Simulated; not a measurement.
An input for the program (As2O3 (layers cut from the bulk crystal)):

```yaml
crystal:
  lattice:
    - [8.1980609223, 0.0, 0.0]
    - [0.0, 4.6331609726, 0.0]
    - [0.0, 0.0, 27.5]
  atoms:
    - { symbol: As, position: [0.9488585396, 0.2116718492, 0.4605879414] }
    - { symbol: O, position: [0.1648331366, 0.1516713981, 0.4609818847] }
    - { symbol: O, position: [0.876744529, 0.8542996462, 0.4772318831] }
    - { symbol: As, position: [0.5269211592, 0.6654450571, 0.4830646558] }
    - { symbol: O, position: [0.4713715781, 0.0441320493, 0.4865871534] }
    - { symbol: O, position: [0.3421022779, 0.5441320493, 0.5134128466] }
    - { symbol: As, position: [0.2865526968, 0.1654450571, 0.5169353442] }
    - { symbol: O, position: [0.936729327, 0.3542996462, 0.5227681169] }
    - { symbol: O, position: [0.6486407194, 0.6516713981, 0.5390181153] }
    - { symbol: As, position: [0.8646153164, 0.7116718492, 0.5394120586] }
  periodic: [true, true, false]
kpoints:
  mp_grid: { grid: [2, 4, 1] }
  band_path:
    path: [[0.0, 0.0, 0.0], [0.5, 0.0, 0.0], [0.5, 0.5, 0.0], [0.0, 0.5, 0.0]]
    npoints: 1
hamiltonian:
  xc: hse06
  pseudopotentials: { kind: paw, paw: { folder: soft_1 } }
scf:
  occupations: { method: fixed }
  n_extra_bands: 7
output:
  eigenvalues: true
  write_density: true
  write_potential: true
  elf: true
  volumetric_format: npy
```

```sh
dft run input.yaml --threads 8 --pin off --max-ram 17510MiB --backend cpu --events-out ev --progress --plain --runs-dir out
```

How long will it take on 8 threads of Arm Neoverse V1, shared host, and how much memory?

It took 8.8 min; on shared hardware allow 4.4 min to 18 min. Peak host memory was 12 GiB. The sizes that set the cost: 20439 plane waves a state, 6 irreducible k points and 17 SCF cycles.

Exact exchange couples every pair of k points and filled bands, so it costs far more than a semilocal run.

[Paths, hosts, dates, memory and timing lines, banners, echoed tables and standing remarks are left out of the program output.]

[Logs are printed without paths, hosts, clocks, repeated set-up lines and the standing remarks that a program may print on its own settings, such as how far it seeks lower states.]

[Runs of the session that timed out or met a known fault of the program may be left out.]

[Cells called generated may have been cut or substituted from an entry of the Crystallography Open Database or the Materials Project.]

[Hosts, paths, dates, database ids (printed as entryN), source tags and the programs' standing remarks are cut or masked in the printed files.]
